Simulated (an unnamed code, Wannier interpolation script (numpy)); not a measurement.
**Strain and the Hall conductivities of HfPd**

How sensitive is the Hall response of HfPd to the lattice?

Program: the unnamed code. Level of theory: PBE, plane waves, spinors with spin–orbit coupling; Wannier interpolation. Results are calculated unless marked as measured.

This is a report of a sequence of runs, with most program output left out.

### 1. The starting structure

It takes space group Pm-3m (No. 221, cubic). Conventional cell: a = 3.306 Å, b = 3.306 Å, c = 3.306 Å, α = 90.00°, β = 90.00°, γ = 90.00°. Nearest to Hf lie 8 Pd at 2.86 Å. Pd has 8 Hf at 2.86 Å nearest. Farther neighbours are not listed.

The cell is taken from the Materials Project. The cell comes from a database of computed structures and need not be a phase that has been made.

### 2. Self-consistent run, the unnamed code

Without spin–orbit coupling the spin Hall conductivity of a non-magnetic crystal vanishes, so the run uses two-component states. It also sets the energy scale for the windows of the Wannier step. A path through the zone is solved too, as a test for the model.

input.yaml reads:

```yaml
crystal:
  lattice:
    - [3.30558441, 0.0, 0.0]
    - [0.0, 3.30558441, 0.0]
    - [0.0, 0.0, 3.30558441]
  atoms:
    - { symbol: Hf, position: [0.0, 0.0, 0.0] }
    - { symbol: Pd, position: [0.5, 0.5, 0.5] }
kpoints:
  mp_grid: { grid: [6, 6, 6] }
  band_path:
    path:
      - [0.0, 0.0, 0.0]
      - [0.0, 0.5, 0.0]
      - [0.5, 0.5, 0.0]
      - [0.0, 0.0, 0.0]
      - [0.5, 0.5, 0.5]
      - [0.0, 0.5, 0.0]
    npoints: 15
scf:
  occupations: { method: fermi_dirac, width: 0.05 }
  n_extra_bands: 24
  max_iter: 120
hamiltonian:
  xc: pbe
magnetization:
  noncollinear: true
  spin_orbit: true
output:
  write_bands: true
  eigenvalues: true
checkpoint:
  write: ck
```

Run with:

```bash
dft run input.yaml --threads 4 --pin off --max-ram 9216MiB --backend cpu --events-out ev --progress --plain --runs-dir out
```

It took 12 s on 4 threads of Intel Xeon Platinum 8375C at 2.90GHz (Ice Lake), shared host; peak memory 0.63 GiB.

Numbers from this step:

- Fermi energy: 21.16 eV

The run, held to time reversal, converged; its Fermi energy lies at 21.16 eV on this program's zero.

### 3. Wannier functions

Hall sums need up to millions of k-points, far too many to solve directly. Wannier functions carry the Hamiltonian from a coarse mesh to any point. States in the frozen window are kept exactly on the mesh, and the wide outer window gives the s and p orbitals states to project on.

Trial orbitals: Hf 6s, Hf 6p, Hf 5d, Pd 5s, Pd 5p and Pd 4d (36 spinor functions). The windows are counted from the Fermi energy of the run before: outer to 36.1 eV above it, frozen to 3.0 eV.

input.yaml, the sections that differ from step 2:

```yaml
kpoints:
  mp_grid: { grid: [6, 6, 6] }
checkpoint:
  read: ck
output:
  wannier:
    kmesh: [4, 4, 4]
    projections:
      - { species: Hf, l: s, shell: 6 }
      - { species: Hf, l: p, shell: 6 }
      - { species: Hf, l: d, shell: 5 }
      - { species: Pd, l: s, shell: 5 }
      - { species: Pd, l: p, shell: 5 }
      - { species: Pd, l: d, shell: 4 }
    seedname: w
    disentanglement: { window: [12.97, 57.3], frozen_window: [12.97, 24.16] }
# crystal, scf, hamiltonian, magnetization: as in step 2
```

The job ended after 15 s (4 threads; peak memory 0.83 GiB; 45 s of CPU time).

The run warns that some states missed the solver's threshold; the test on the path below shows whether that reached the model.

The run wrote the overlaps, projections and energies for the next step.

### 4. Sums over the zone

The spin Berry curvature peaks sharply where spin–orbit coupling splits states near the Fermi energy, so the sum is repeated on finer meshes, and a temperature smooths the occupation step.

A script picks the subspace from the projections, lowers the spread by a short descent, and takes spin and orbital operators from the orthonormalised projections. Pairs of states closer than 0.02 eV are damped in the spin and orbital sums (the key broadening serves the optics alone). Meshes are rounded to multiples of the Wannier mesh, and the results are averaged over the point group, which imposes its zeros and equalities. The tops of the windows are set anew from the energies on the Wannier mesh. 

berry.in reads:

```
seed = w
model = projections
fermi_energy = 21.16238
temperature = 300
threads = 4
electrons = 14
meshes = 24 24 24  52 52 52  76 76 76
reduce_mesh = true
outer_window = 12.97 55.74
frozen_window = 12.97 24.16
subspace_iterations = 15
spread_steps = 150
start = atomic
broadening = 0.05
bands_file = bands.tsv
path = 0 0 0  0 0.5 0  0.5 0.5 0  0 0 0  0.5 0.5 0.5  0 0.5 0
check_window = 1.5
```

Run with:

```bash
python berry.py berry.in
```

The job ended after 52 s (4 threads; peak memory 0.35 GiB; 2.8 min of CPU time).

Counting electrons on the dense mesh moves the Fermi energy by +20 meV from the typed one; the mesh and smearing of the self-consistent run and the miss of the model all enter. All sums of the script use the moved value.

The model follows the run's bands within 1.5 eV of the Fermi energy to 29 meV r.m.s. and 116 meV at worst, inside the 50 and 400 meV that were set as limits.

On the meshes from coarse to fine the spin Hall component z:xy at 300 K reads 347, 335 and 340 (hbar/e) S/cm. The last step changes it by about 1 %, so at the Fermi energy the sum has settled for this model.

T = 300 K, mesh [76, 76, 76]. Table of spin Hall conductivity, z:xy = x:yz = y:zx by shift of the Fermi energy, zero at the neutral filling:

```csv
shift of the Fermi energy (eV),"spin Hall conductivity, z:xy = x:yz = y:zx ((hbar/e) S/cm)"
-1.50,990
-1.35,702
-1.20,428
-1.05,299
-0.95,268
-0.80,275
-0.65,323
-0.50,379
-0.35,403
-0.20,402
-0.05,365
0.00,340
0.05,315
0.20,208
0.35,82.1
0.50,-123
0.65,-458
0.80,-589
0.95,-567
1.05,-465
1.20,-460
1.35,-630
1.50,-808
```

### 5. The state with spin–orbit coupling, the unnamed code

The cell is changed (axial strain -0.040, counted from the unstrained cell), and the chain is run anew.

The cell differs from the one that the last finished run ended in (a 3.306 → 3.374 Å, b 3.306 → 3.374 Å, c 3.306 → 3.173 Å).

input.yaml, the sections that differ from step 3:

```yaml
crystal:
  lattice:
    - [3.37374796, 0.0, 0.0]
    - [0.0, 3.37374796, 0.0]
    - [0.0, 0.0, 3.17336103]
  atoms:
    - { symbol: Hf, position: [0.0, 0.0, 0.0] }
    - { symbol: Pd, position: [0.5, 0.5, 0.5] }
kpoints:
  mp_grid: { grid: [6, 6, 7] }
  band_path:
    path:
      - [0.0, 0.0, 0.0]
      - [0.0, 0.5, 0.0]
      - [0.5, 0.5, 0.0]
      - [0.0, 0.0, 0.0]
      - [0.0, 0.0, 0.5]
      - [0.0, 0.5, 0.5]
    npoints: 15
output:
  write_bands: true
  eigenvalues: true
checkpoint:
  write: ck
# scf, hamiltonian, magnetization: as in step 3
```

Run with:

```bash
dft run input.yaml --threads 4 --pin off --max-ram 9216MiB --backend cpu --events-out ev --progress --plain --runs-dir out
```

Elapsed: 11 s, on 4 threads; peak memory 0.66 GiB; 40 s of CPU time.

Read from the output:

- Fermi energy: 21.10 eV

The run, held to time reversal, converged; its Fermi energy lies at 21.10 eV on this program's zero.

### 6. The Wannier set

The Wannier step is made anew for this run.

Trial orbitals: Hf 6s, Hf 6p, Hf 5d, Pd 5s, Pd 5p and Pd 4d (36 spinor functions). The windows are counted from the Fermi energy of the run before: outer to 36.1 eV above it, frozen to 3.0 eV.

input.yaml, the sections that differ from step 5:

```yaml
kpoints:
  mp_grid: { grid: [6, 6, 7] }
checkpoint:
  read: ck
output:
  wannier:
    kmesh: [4, 4, 4]
    projections:
      - { species: Hf, l: s, shell: 6 }
      - { species: Hf, l: p, shell: 6 }
      - { species: Hf, l: d, shell: 5 }
      - { species: Pd, l: s, shell: 5 }
      - { species: Pd, l: p, shell: 5 }
      - { species: Pd, l: d, shell: 4 }
    seedname: w
    disentanglement: { window: [12.97, 57.25], frozen_window: [12.97, 24.1] }
# crystal, scf, hamiltonian, magnetization: as in step 5
```

Wall time 24 s (4 threads); peak memory 0.85 GiB; 78 s of CPU time.

The run warns that some states missed the solver's threshold; the test on the path below shows whether that reached the model.

The run wrote the overlaps, projections and energies for the next step.

### 7. Interpolation on dense meshes

The script again builds its own model from the overlaps and sums it.

berry.in reads:

```
seed = w
model = projections
fermi_energy = 21.10421
temperature = 300
threads = 4
electrons = 14
meshes = 20 20 20  44 44 44  64 64 64
reduce_mesh = true
outer_window = 12.97 56.45
frozen_window = 12.97 24.10
subspace_iterations = 15
spread_steps = 150
start = atomic
broadening = 0.2
bands_file = bands.tsv
path = 0 0 0  0 0.5 0  0.5 0.5 0  0 0 0  0 0 0.5  0 0.5 0.5
check_window = 1.5
```

Run with:

```bash
python berry.py berry.in
```

It took 58 s on 4 threads; peak memory 0.37 GiB.

The model follows the run's bands within 1.5 eV of the Fermi energy to 42 meV r.m.s. and 275 meV at worst, inside the 50 and 400 meV that were set as limits.

On the meshes from coarse to fine the spin Hall component z:xy at 300 K reads 377, 377 and 384 (hbar/e) S/cm. The last step changes it by about 2 %, so at the Fermi energy the sum has settled for this model.

### 8. SCF on spinors, the unnamed code

The cell is changed (axial strain +0.040, counted from the unstrained cell), and the chain is run anew.

The cell differs from the one that the last finished run ended in (a 3.374 → 3.241 Å, b 3.374 → 3.241 Å, c 3.173 → 3.438 Å).

input.yaml, the sections that differ from step 6:

```yaml
crystal:
  lattice:
    - [3.24139219, 0.0, 0.0]
    - [0.0, 3.24139219, 0.0]
    - [0.0, 0.0, 3.43780779]
  atoms:
    - { symbol: Hf, position: [0.0, 0.0, 0.0] }
    - { symbol: Pd, position: [0.5, 0.5, 0.5] }
kpoints:
  mp_grid: { grid: [7, 7, 6] }
  band_path:
    path:
      - [0.0, 0.0, 0.0]
      - [0.0, 0.5, 0.0]
      - [0.5, 0.5, 0.0]
      - [0.0, 0.0, 0.0]
      - [0.0, 0.0, 0.5]
      - [0.0, 0.5, 0.5]
    npoints: 15
output:
  write_bands: true
  eigenvalues: true
checkpoint:
  write: ck
# scf, hamiltonian, magnetization: as in step 6
```

Run with:

```bash
dft run input.yaml --threads 4 --pin off --max-ram 9216MiB --backend cpu --events-out ev --progress --plain --runs-dir out
```

Elapsed: 7.5 s, on 4 threads; peak memory 0.67 GiB; 28 s of CPU time.

Numbers from this step:

| Property | Result |
| --- | --- |
| Fermi energy | 21.10 eV |

The run, held to time reversal, converged; its Fermi energy lies at 21.10 eV on this program's zero.

### 9. The Wannier set

Trial orbitals: Hf 6s, Hf 6p, Hf 5d, Pd 5s, Pd 5p and Pd 4d (36 spinor functions). The windows are counted from the Fermi energy of the run before: outer to 36.1 eV above it, frozen to 3.0 eV.

input.yaml, the sections that differ from step 8:

```yaml
kpoints:
  mp_grid: { grid: [7, 7, 6] }
checkpoint:
  read: ck
output:
  wannier:
    kmesh: [4, 4, 4]
    projections:
      - { species: Hf, l: s, shell: 6 }
      - { species: Hf, l: p, shell: 6 }
      - { species: Hf, l: d, shell: 5 }
      - { species: Pd, l: s, shell: 5 }
      - { species: Pd, l: p, shell: 5 }
      - { species: Pd, l: d, shell: 4 }
    seedname: w
    disentanglement: { window: [12.97, 57.24], frozen_window: [12.97, 24.1] }
# crystal, scf, hamiltonian, magnetization: as in step 8
```

Elapsed: 19 s, on 4 threads; peak memory 0.85 GiB; 63 s of CPU time.

The run warns that some states missed the solver's threshold; the test on the path below shows whether that reached the model.

The run wrote the overlaps, projections and energies for the next step.

### 10. Interpolation on dense meshes

berry.in reads:

```
seed = w
model = projections
fermi_energy = 21.09542
temperature = 300
threads = 4
electrons = 14
meshes = 20 20 20  44 44 44  64 64 64
reduce_mesh = true
outer_window = 12.97 56.30
frozen_window = 12.97 24.10
subspace_iterations = 15
spread_steps = 150
start = atomic
broadening = 0.1
bands_file = bands.tsv
path = 0 0 0  0 0.5 0  0.5 0.5 0  0 0 0  0 0 0.5  0 0.5 0.5
check_window = 1.5
```

Run with:

```bash
python berry.py berry.in
```

Wall time 50 s (4 threads); peak memory 0.41 GiB; 2.6 min of CPU time.

Counting electrons on the dense mesh moves the Fermi energy by +23 meV from the typed one; the mesh and smearing of the self-consistent run and the miss of the model all enter. All sums of the script use the moved value.

The model follows the run's bands within 1.5 eV of the Fermi energy to 47 meV r.m.s. and 218 meV at worst, inside the 50 and 400 meV that were set as limits.

On the meshes from coarse to fine the spin Hall component z:xy at 300 K reads 244, 252 and 251 (hbar/e) S/cm. The last step changes it by under 1 %, so at the Fermi energy the sum has settled for this model.

### 11. The runs together

```
                run  spin Hall conductivity ((hbar/e) S/cm)  miss along the path near the Fermi energy, r.m.s. (eV)  core-minutes
         unstrained                                     340                                                  0.0293           5.3
axial strain -0.040                                     384                                                  0.0421           6.2
axial strain +0.040                                     251                                                  0.0471           5.1
```

The runs together, line z:xy. The spin Hall conductivity, z:xy by shift of the Fermi energy, zero at the neutral filling; values in (hbar/e) S/cm:

```
shift of the Fermi energy (eV)  unstrained  axial strain -0.040  axial strain +0.040
                         -1.50         990                  735                  433
                         -1.35         702                  395                  678
                         -1.20         428                  255                  928
                         -1.05         299                  224                  778
                         -0.95         268                  226                  540
                         -0.80         275                  246                  414
                         -0.65         323                  309                  351
                         -0.50         379                  416                  322
                         -0.35         403                  470                  305
                         -0.20         402                  467                  281
                         -0.05         365                  412                  256
                          0.00         340                  384                  251
                          0.05         315                  356                  244
                          0.20         208                  260                  206
                          0.35        82.1                  119                  111
                          0.50        -123                -85.6                 -201
                          0.65        -458                 -611                 -595
                          0.80        -589                 -758                 -340
                          0.95        -567                 -508                 -200
                          1.05        -465                 -529                 -313
                          1.20        -460                 -608                 -461
                          1.35        -630                 -555                 -506
                          1.50        -808                 -517                 -632
```

The three components z:xy, x:yz and y:zx, in (ħ/e) S/cm:

```csv
run,z:xy,x:yz,y:zx
unstrained,340,340,340
axial strain -0.040,384,292,325
axial strain +0.040,251,332,322
```

### 12. Summary of results

```json
{
 "spin Hall conductivity z:xy, unstrained": "340 (hbar/e) S/cm",
 "spin Hall conductivity z:xy, axial strain -0.040": "384 (hbar/e) S/cm",
 "spin Hall conductivity z:xy, axial strain +0.040": "251 (hbar/e) S/cm"
}
```

What this shows: The component that moves most, z:xy, spans 251 to 384 (ħ/e) S/cm over the 3 runs whose values stand. Atoms moved with the cell and were not relaxed. Axial strain changes the main axis by the stated share at fixed volume. Only the intrinsic part is computed; wherever there are carriers, scattering adds side-jump and skew parts of either sign. The cell comes from a database of computed structures and need not be a phase that has been made.

[Logs and program files are shortened in this print: banners, set-up blocks, solver, clock and traceback lines can be left out without a mark of their own.]

[Logs are printed without paths, hosts, clocks, repeated set-up lines and the standing remarks that a program may print on its own settings, such as how far it seeks lower states.]

[Hosts, paths, dates, database ids (printed as entryN), source tags and the programs' standing remarks are cut or masked in the printed files.]

[Where a cell is said to come from a database of computed structures, the database is the Materials Project.]

[Lattice constants of own cells that a recipe calls measured were typed without a cited source.]
